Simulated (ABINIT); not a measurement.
# ZnSe (Stilleite): G0W0 in ABINIT against the plane-wave cutoff, part 2 of 2

Aim: move the plane-wave cutoff of a G0W0 run on ZnSe (Stilleite) over a wide range.

ABINIT 10.8.3; PBE and many-body steps on it, plane waves. Known limits of the many-body steps: not at the basis limit; exchange with frozen shells missing; no spin-orbit coupling; coarse k mesh.

So far. Step 5 (Empty states on the mesh, 4×4×4 mesh, 99 bands): On this mesh the gap is 1.288 eV. Step 6 (Screening, 4×4×4 mesh, 91 bands, screening to 163.3 eV): Local fields lower ε∞ by 5 %. On a Γ-centred mesh this coarse the value itself is usually too large, while a short band sum pulls it down.

## 8. Screening, 4×4×4 mesh, 91 bands, screening to 163.3 eV

This step: RPA screening on PBE, plane waves, norm-conserving pseudopotentials.

Input file run.abi:

```
acell 3*1.0 Angstrom
rprim 
  -0.000000000000 2.833800000000 2.833800000000
  2.833800000000 0.000000000000 2.833800000000
  2.833800000000 2.833800000000 -0.000000000000
ntypat 2
znucl 30 34
natom 2
typat 1 2
xred 
  0.000000000000 0.000000000000 0.000000000000
  0.250000000000 0.250000000000 0.250000000000
pp_dirpath "pseudos"
pseudos "Zn.upf, Se.upf"
ecut 31
ngkpt 4 4 4
nshiftk 1
shiftk 0 0 0
kptopt 1
chksymbreak 0
istwfk *1
occopt 1
irdwfk 1
optdriver 3
nband 91
ecuteps 6
inclvkb 2
awtr 1
symchi 1
indata_prefix "in"
outdata_prefix "out"
tmpdata_prefix "tmp"
```

Run with:

```bash
> OMP_NUM_THREADS=1 mpirun -n 8 abinit run.abi > log
```

Numbers of over 12 decimals in the logs are rounded to 6 here.

What it wrote:

```text
.Version 10.8.3 of ABINIT. v10.8.2 released Aug 2026.

 Symmetries : space group F-4 3 m (#216); Bravais cF (face-center cubic)
[... echo of the input left out ...]
== DATASET  1 ==================================================================
-   mpi_nproc: 8, omp_nthreads: 1 (-1 if OMP is not activated)

--- !DatasetInfo
iteration_state: {dtset: 1, }
dimensions: {natom: 2, nkpt: 8, mband: 91, nsppol: 1, nspinor: 1, nspden: 1, mpw: 2637, }
cutoff_energies: {ecut:  31.0, pawecutdg:  -1.0, }
electrons: {nelect:   3.60000000E+01, charge:   0.00000000E+00, occopt:   1.00000000E+00, tsmear:   1.00000000E-02, }

 SCREENING: Calculation of the susceptibility and dielectric matrices

 Based on a program developped by R.W. Godby, V. Olevano, G. Onida, and L. Reining.
 Incorporated in ABINIT by V. Olevano, G.-M. Rignanese, and M. Torrent.
.Using double precision arithmetic ; gwpc =  8

[... cell and pseudopotentials left out ...]
--------------------------------------------------------------------------------

 ==== K-mesh for the wavefunctions ====
 Number of points in the irreducible wedge :     8
[... list of points left out ...]
 Together with 24 symmetry operations and time-reversal symmetry
 yields    64 points in the full Brillouin Zone.

 ==== Q-mesh for the screening function ====
 Number of points in the irreducible wedge :     8
[... list of points left out ...]
 Together with 24 symmetry operations and time-reversal symmetry
 yields    64 points in the full Brillouin Zone.

 setmesh: FFT mesh size selected  =    27x   27x   27
          total number of points  =        19683

 vcoul_init : cutoff-mode = AUXILIARY_FUNCTION
 q-points for optical limit:   1
     1)      0.000010    0.000020    0.000030

- screening: taking advantage of time-reversal symmetry
- Maximum band index for partially occupied states nbvw = 18
- Remaining bands to be divided among processors   nbcw = 73
- Number of bands treated by each node ~9

 Number of electrons calculated from density =   36.0000; Expected =   36.0000
 average of density, n =  0.117211
 r_s =    1.2676
 omega_plasma =   33.0248 [eV]

 calculating chi0 at frequencies [eV] :
  1    0.000000E+00    0.000000E+00
  2    0.000000E+00    3.302477E+01

--------------------------------------------------------------------------------
  q-point number  1        q = ( 0.000000, 0.000000, 0.000000) [r.l.u.]
--------------------------------------------------------------------------------
[... chi0 elements left out ...]
 For q-point:  0.000010 0.000020 0.000030
  dielectric constant =  14.0544
  dielectric constant without local fields =  15.0323

  Average fulfillment of the sum rule on Im[epsilon] for q-point    1 :     40.14  [%]
[... wings left out ...]
  q-point number  2        q = ( 0.250000, 0.000000, 0.000000) [r.l.u.]
--------------------------------------------------------------------------------
[... chi0 elements left out ...]
  Average fulfillment of the sum rule on Im[epsilon] for q-point    2 :     49.41  [%]

 [... 6 further q-points ...]
```

Elapsed: 14 s, on 8 MPI ranks of Intel Xeon Platinum 8488C (Sapphire Rapids), shared host; peak memory 1.3 GiB.

Numbers from this step:

- ε∞ with local fields, on this mesh, along the program's q direction: 14.05
- the same without local fields: 15.03
- plasma frequency: 33.02 eV
- plane waves in the screening matrix: 181

## 9. 31 Ha

The self-energy is evaluated for the states that the input lists, and the levels follow from it, in one-shot runs by the linearised quasiparticle equation.

This step: G0W0 on PBE, plane waves, norm-conserving pseudopotentials.

Changes to run.abi since step 8:

```diff
@@ -23,8 +23,15 @@
 irdwfk 1
-optdriver 3
+optdriver 4
 nband 91
+gwcalctyp 0
+ecutsigx 31
+symsigma 1
+nkptgw 1
+kptgw 
+  0.0000000000 0.0000000000 0.0000000000
+bdgw 
+  16 22
 ecuteps 6
-inclvkb 2
-awtr 1
-symchi 1
+irdscr 1
+ppmodel 1
 indata_prefix "in"
```

What it wrote:

```text
.Version 10.8.3 of ABINIT. v10.8.2 released Aug 2026.

 Symmetries : space group F-4 3 m (#216); Bravais cF (face-center cubic)
[... echo of the input left out ...]
== DATASET  1 ==================================================================
-   mpi_nproc: 8, omp_nthreads: 1 (-1 if OMP is not activated)

--- !DatasetInfo
iteration_state: {dtset: 1, }
dimensions: {natom: 2, nkpt: 8, mband: 91, nsppol: 1, nspinor: 1, nspden: 1, mpw: 2637, }
cutoff_energies: {ecut:  31.0, pawecutdg:  -1.0, }
electrons: {nelect:   3.60000000E+01, charge:   0.00000000E+00, occopt:   1.00000000E+00, tsmear:   1.00000000E-02, }

 SIGMA: Calculation of the GW corrections

 Based on a program developped by R.W. Godby, V. Olevano, G. Onida, and L. Reining.
 Incorporated in ABINIT by V. Olevano, G.-M. Rignanese, and M. Torrent.
.Using double precision arithmetic ; gwpc =  8

[... cell and pseudopotentials left out ...]
--------------------------------------------------------------------------------

 ==== K-mesh for the wavefunctions ====
 Number of points in the irreducible wedge :     8
[... list of points left out ...]
 Together with 24 symmetry operations and time-reversal symmetry
 yields    64 points in the full Brillouin Zone.

 ==== Q-mesh for screening function ====
 Number of points in the irreducible wedge :     8
[... list of points left out ...]
 Together with 24 symmetry operations and time-reversal symmetry
 yields    64 points in the full Brillouin Zone.

 vcoul_init : cutoff-mode = AUXILIARY_FUNCTION
 q-points for optical limit:   1
     1)      0.000010    0.000020    0.000030
 setmesh: FFT mesh size selected  =    40x   40x   40
          total number of points  =        64000

 Number of electrons calculated from density =   36.0000; Expected =   36.0000
[...]
number of q-points in BZ                           64
 number of frequencies for dSigma/dE                 9
 frequency step for dSigma/dE [eV]                0.25
 number of omega for Sigma on real axis              0
 max omega for Sigma on real axis  [eV]           0.00
 zcut for avoiding poles [eV]                     0.10

 EPSILON^-1 parameters (SCR file):
 dimension of the eps^-1 matrix on file            181
 dimension of the eps^-1 matrix used               181
 number of plane-waves for wavefunctions          2637
 number of bands                                    91
 number of q-points in IBZ                           8
 number of frequencies                               2
 number of real frequencies                          1
 number of imag frequencies                          1

 matrix elements of self-energy operator (all in [eV])

 Perturbative Calculation

--- !SelfEnergy_ee
iteration_state: {dtset: 1, }
kpoint     : [   0.000,    0.000,    0.000, ]
spin       : 1
KS_gap     :    1.284
QP_gap     :    2.517
Delta_QP_KS:    1.233
data: !SigmaeeData |
     Band     E0 <VxcDFT>   SigX SigC(E0)      Z dSigC/dE  Sig(E)    E-E0       E
       16   3.401 -16.561 -20.386   2.394   0.798  -0.252 -17.704  -1.143   2.257
       17   3.401 -16.561 -20.386   2.394   0.798  -0.252 -17.704  -1.143   2.257
       18   3.401 -16.561 -20.386   2.394   0.798  -0.252 -17.704  -1.143   2.257
       19   4.685 -12.631  -8.881  -3.639   0.815  -0.227 -12.541   0.090   4.774
       20   9.234 -10.877  -5.962  -4.276   0.812  -0.231 -10.358   0.520   9.754
       21   9.234 -10.877  -5.962  -4.276   0.812  -0.231 -10.358   0.520   9.754
       22   9.234 -10.877  -5.962  -4.276   0.812  -0.231 -10.358   0.520   9.754

== END DATASET(S) ==============================================================
================================================================================

 -outvars: echo values of variables after computation  --------
           etotal      0.0000000000E+00
            nband          91
             nkpt           8
          spgroup         216
 [... the other variables as echoed above ...]

 Calculation completed.
```

It took 3.5 s on 8 MPI ranks; peak memory 1 GiB.

This step gave:

```yaml
g0w0_gap_on_the_points_computed: 2.517 eV
starting_gap_on_the_mesh: 1.284 eV
k_of_the_valence_top: 0, 0, 0
k_of_the_conduction_bottom: 0, 0, 0
z_at_the_valence_top: 0.798
z_at_the_conduction_bottom: 0.815
least_direct_g0w0_gap_on_the_computed_points: 2.517 eV
```

The gap on the mesh goes from 1.28 eV to 2.52 eV, a correction of +1.23 eV.

## 10. Screening, 4×4×4 mesh, 91 bands, screening to 163.3 eV

This step: RPA screening on PBE, plane waves, norm-conserving pseudopotentials.

Changes to run.abi since step 9:

```diff
@@ -14,3 +14,3 @@
 pseudos "Zn.upf, Se.upf"
-ecut 31
+ecut 39
 ngkpt 4 4 4
@@ -23,15 +23,8 @@
 irdwfk 1
-optdriver 4
+optdriver 3
 nband 91
-gwcalctyp 0
-ecutsigx 31
-symsigma 1
-nkptgw 1
-kptgw 
-  0.0000000000 0.0000000000 0.0000000000
-bdgw 
-  16 22
 ecuteps 6
-irdscr 1
-ppmodel 1
+inclvkb 2
+awtr 1
+symchi 1
 indata_prefix "in"
```

What it wrote:

```text
.Version 10.8.3 of ABINIT. v10.8.2 released Aug 2026.

 Symmetries : space group F-4 3 m (#216); Bravais cF (face-center cubic)
[... echo of the input left out ...]
== DATASET  1 ==================================================================
-   mpi_nproc: 8, omp_nthreads: 1 (-1 if OMP is not activated)

--- !DatasetInfo
iteration_state: {dtset: 1, }
dimensions: {natom: 2, nkpt: 8, mband: 91, nsppol: 1, nspinor: 1, nspden: 1, mpw: 3591, }
cutoff_energies: {ecut:  39.0, pawecutdg:  -1.0, }
[...]
--------------------------------------------------------------------------------
[... chi0 elements left out ...]
 For q-point:  0.000010 0.000020 0.000030
  dielectric constant =  14.0066
  dielectric constant without local fields =  14.9864

  Average fulfillment of the sum rule on Im[epsilon] for q-point    1 :     39.99  [%]
[... wings left out ...]
  q-point number  2        q = ( 0.250000, 0.000000, 0.000000) [r.l.u.]
--------------------------------------------------------------------------------
[... chi0 elements left out ...]
  Average fulfillment of the sum rule on Im[epsilon] for q-point    2 :     49.16  [%]

 [... 6 further q-points ...]
```

Wall time 17 s (8 MPI ranks); peak memory 1.6 GiB.

Numbers from this step:

* ε∞ with local fields, on this mesh, along the program's q direction: 14.01
* the same without local fields: 14.99
* plasma frequency: 33.02 eV
* plane waves in the screening matrix: 181

## 11. 39 Ha

This step: G0W0 on PBE, plane waves, norm-conserving pseudopotentials.

Changes to run.abi since step 10:

```diff
@@ -23,8 +23,15 @@
 irdwfk 1
-optdriver 3
+optdriver 4
 nband 91
+gwcalctyp 0
+ecutsigx 39
+symsigma 1
+nkptgw 1
+kptgw 
+  0.0000000000 0.0000000000 0.0000000000
+bdgw 
+  16 22
 ecuteps 6
-inclvkb 2
-awtr 1
-symchi 1
+irdscr 1
+ppmodel 1
 indata_prefix "in"
```

What it wrote:

```text
.Version 10.8.3 of ABINIT. v10.8.2 released Aug 2026.

 Symmetries : space group F-4 3 m (#216); Bravais cF (face-center cubic)
[... echo of the input left out ...]
== DATASET  1 ==================================================================
-   mpi_nproc: 8, omp_nthreads: 1 (-1 if OMP is not activated)

--- !DatasetInfo
iteration_state: {dtset: 1, }
dimensions: {natom: 2, nkpt: 8, mband: 91, nsppol: 1, nspinor: 1, nspden: 1, mpw: 3591, }
cutoff_energies: {ecut:  39.0, pawecutdg:  -1.0, }
[...]
20   9.220 -10.891  -5.994  -4.274   0.812  -0.232 -10.385   0.505   9.725
       21   9.220 -10.891  -5.994  -4.274   0.812  -0.232 -10.385   0.505   9.725
       22   9.220 -10.891  -5.994  -4.274   0.812  -0.232 -10.385   0.505   9.725

== END DATASET(S) ==============================================================
================================================================================

 -outvars: echo values of variables after computation  --------
           etotal      0.0000000000E+00
            nband          91
             nkpt           8
          spgroup         216
 [... the other variables as echoed above ...]

 Calculation completed.
```

The job ended after 3.7 s (8 MPI ranks; peak memory 1.1 GiB).

This step gave:

```
G0W0 gap on the points computed              : 2.54 eV
starting gap on the mesh                     : 1.288 eV
k of the valence top                         : 0, 0, 0
k of the conduction bottom                   : 0, 0, 0
least direct G0W0 gap on the computed points : 2.54 eV
```

Against the run before, the gap moves by +0.023 eV.

## 12. Screening, 4×4×4 mesh, 91 bands, screening to 163.3 eV

This step: RPA screening on PBE, plane waves, norm-conserving pseudopotentials.

Changes to run.abi since step 11:

```diff
@@ -14,3 +14,3 @@
 pseudos "Zn.upf, Se.upf"
-ecut 39
+ecut 49
 ngkpt 4 4 4
@@ -23,15 +23,8 @@
 irdwfk 1
-optdriver 4
+optdriver 3
 nband 91
-gwcalctyp 0
-ecutsigx 39
-symsigma 1
-nkptgw 1
-kptgw 
-  0.0000000000 0.0000000000 0.0000000000
-bdgw 
-  16 22
 ecuteps 6
-irdscr 1
-ppmodel 1
+inclvkb 2
+awtr 1
+symchi 1
 indata_prefix "in"
```

What it wrote:

```text
.Version 10.8.3 of ABINIT. v10.8.2 released Aug 2026.

 Symmetries : space group F-4 3 m (#216); Bravais cF (face-center cubic)
[... echo of the input left out ...]
== DATASET  1 ==================================================================
-   mpi_nproc: 8, omp_nthreads: 1 (-1 if OMP is not activated)

--- !DatasetInfo
iteration_state: {dtset: 1, }
dimensions: {natom: 2, nkpt: 8, mband: 91, nsppol: 1, nspinor: 1, nspden: 1, mpw: 5044, }
cutoff_energies: {ecut:  49.0, pawecutdg:  -1.0, }
[...]
--------------------------------------------------------------------------------
[... chi0 elements left out ...]
 For q-point:  0.000010 0.000020 0.000030
  dielectric constant =  14.0081
  dielectric constant without local fields =  14.9880

  Average fulfillment of the sum rule on Im[epsilon] for q-point    1 :     39.99  [%]
[... wings left out ...]
  q-point number  2        q = ( 0.250000, 0.000000, 0.000000) [r.l.u.]
--------------------------------------------------------------------------------
[... chi0 elements left out ...]
  Average fulfillment of the sum rule on Im[epsilon] for q-point    2 :     49.16  [%]

 [... 6 further q-points ...]
```

It took 18 s on 8 MPI ranks; peak memory 1.8 GiB; 2.4 min of CPU time.

This step gave:

| Property | Result |
| --- | --- |
| ε∞ with local fields, on this mesh, along the program's q direction | 14.01 |
| the same without local fields | 14.99 |
| plasma frequency | 33.02 eV |
| plane waves in the screening matrix | 181 |

## 13. 49 Ha

This step: G0W0 on PBE, plane waves, norm-conserving pseudopotentials.

Changes to run.abi since step 12:

```diff
@@ -23,8 +23,15 @@
 irdwfk 1
-optdriver 3
+optdriver 4
 nband 91
+gwcalctyp 0
+ecutsigx 49
+symsigma 1
+nkptgw 1
+kptgw 
+  0.0000000000 0.0000000000 0.0000000000
+bdgw 
+  16 22
 ecuteps 6
-inclvkb 2
-awtr 1
-symchi 1
+irdscr 1
+ppmodel 1
 indata_prefix "in"
```

What it wrote:

```text
.Version 10.8.3 of ABINIT. v10.8.2 released Aug 2026.

 Symmetries : space group F-4 3 m (#216); Bravais cF (face-center cubic)
[... echo of the input left out ...]
== DATASET  1 ==================================================================
-   mpi_nproc: 8, omp_nthreads: 1 (-1 if OMP is not activated)

--- !DatasetInfo
iteration_state: {dtset: 1, }
dimensions: {natom: 2, nkpt: 8, mband: 91, nsppol: 1, nspinor: 1, nspden: 1, mpw: 5044, }
cutoff_energies: {ecut:  49.0, pawecutdg:  -1.0, }
[...]
20   9.219 -10.891  -6.006  -4.274   0.812  -0.232 -10.395   0.496   9.715
       21   9.219 -10.891  -6.006  -4.274   0.812  -0.232 -10.395   0.496   9.715
       22   9.219 -10.891  -6.006  -4.274   0.812  -0.232 -10.395   0.496   9.715

== END DATASET(S) ==============================================================
================================================================================

 -outvars: echo values of variables after computation  --------
           etotal      0.0000000000E+00
            nband          91
             nkpt           8
          spgroup         216
 [... the other variables as echoed above ...]

 Calculation completed.
```

It took 4 s on 8 MPI ranks; peak memory 1.2 GiB.

Numbers from this step:

```
G0W0 gap on the points computed              : 2.551 eV
starting gap on the mesh                     : 1.288 eV
k of the valence top                         : 0, 0, 0
k of the conduction bottom                   : 0, 0, 0
least direct G0W0 gap on the computed points : 2.551 eV
```

Against the run before, the gap moves by +0.011 eV.

## 14. The runs together

Times are wall times on 8 MPI ranks of Intel Xeon Platinum 8488C (Sapphire Rapids), shared host, good to a factor of about two. A run's time includes the screening step that it read.

```
  run   mesh  bands  screening cutoff (eV)  DFT gap (eV)  gap on the mesh (eV)  direct (eV)  ε∞ used  time
23 Ha  4×4×4     91                  163.3         1.068                 2.250        2.250    18.60  13 s
31 Ha  4×4×4     91                  163.3         1.284                 2.517        2.517    14.05  18 s
39 Ha  4×4×4     91                  163.3         1.288                 2.540        2.540    14.01  21 s
49 Ha  4×4×4     91                  163.3         1.288                 2.551        2.551    14.01  22 s
```

## 15. What came out

| Quantity | Value |
| --- | --- |
| 23 Ha | 2.250 eV |
| 31 Ha | 2.517 eV |
| 39 Ha | 2.540 eV |
| 49 Ha | 2.551 eV |
| known limits | not at the basis limit; exchange with frozen shells missing; no spin-orbit coupling; coarse k mesh |

**Reading.** The setting moved: plane-wave cutoff. From 23 Ha to 49 Ha the gap moves by +0.30 eV. The last step still moves it by +0.011 eV. Bands and screening cutoff are coupled, so a series along one setting does not show full convergence. Bands and cutoff are finite, so the gap is not at the basis limit. The miss can reach some tenths of an eV and take either sign; the mesh is an error of its own. In the G0W0 runs levels were corrected at 1 k point alone, so a gap called «on the mesh» is the least over those, and an edge elsewhere would be missed. The 4×4×4 mesh is coarse for this cell, which bears on the long-range parts of exchange and screening. The norm-conserving file of at least one element keeps a d shell over frozen s and p shells of the same row. Exchange with those shells is missing from the self-energy, an error of 0.3 to 0.9 eV in cases checked, whose sign depends on which edge lies on those atoms. The many-body steps are scalar-relativistic: spin-orbit coupling is not in them.

[Paths, hosts, dates, memory and timing lines, banners, echoed tables and standing remarks are left out of the program output.]

[Logs are printed without paths, hosts, clocks, repeated set-up lines and the standing remarks that a program may print on its own settings, such as how far it seeks lower states.]

[Runs of the session that timed out or met a known fault of the program may be left out.]

[Hosts, paths, dates, database ids (printed as entryN), source tags and the programs' standing remarks are cut or masked in the printed files.]

[G0W0 gaps are taken among the corrected bands and points alone; a level outside them can change the order at an edge.]

[Where the unnamed code stands beside ABINIT at settings called matched, ABINIT's density can come from a denser mesh and the files from another edition; pairs whose starting gaps differed by over 0.03 eV were left out, so agreement reads better than it is.]
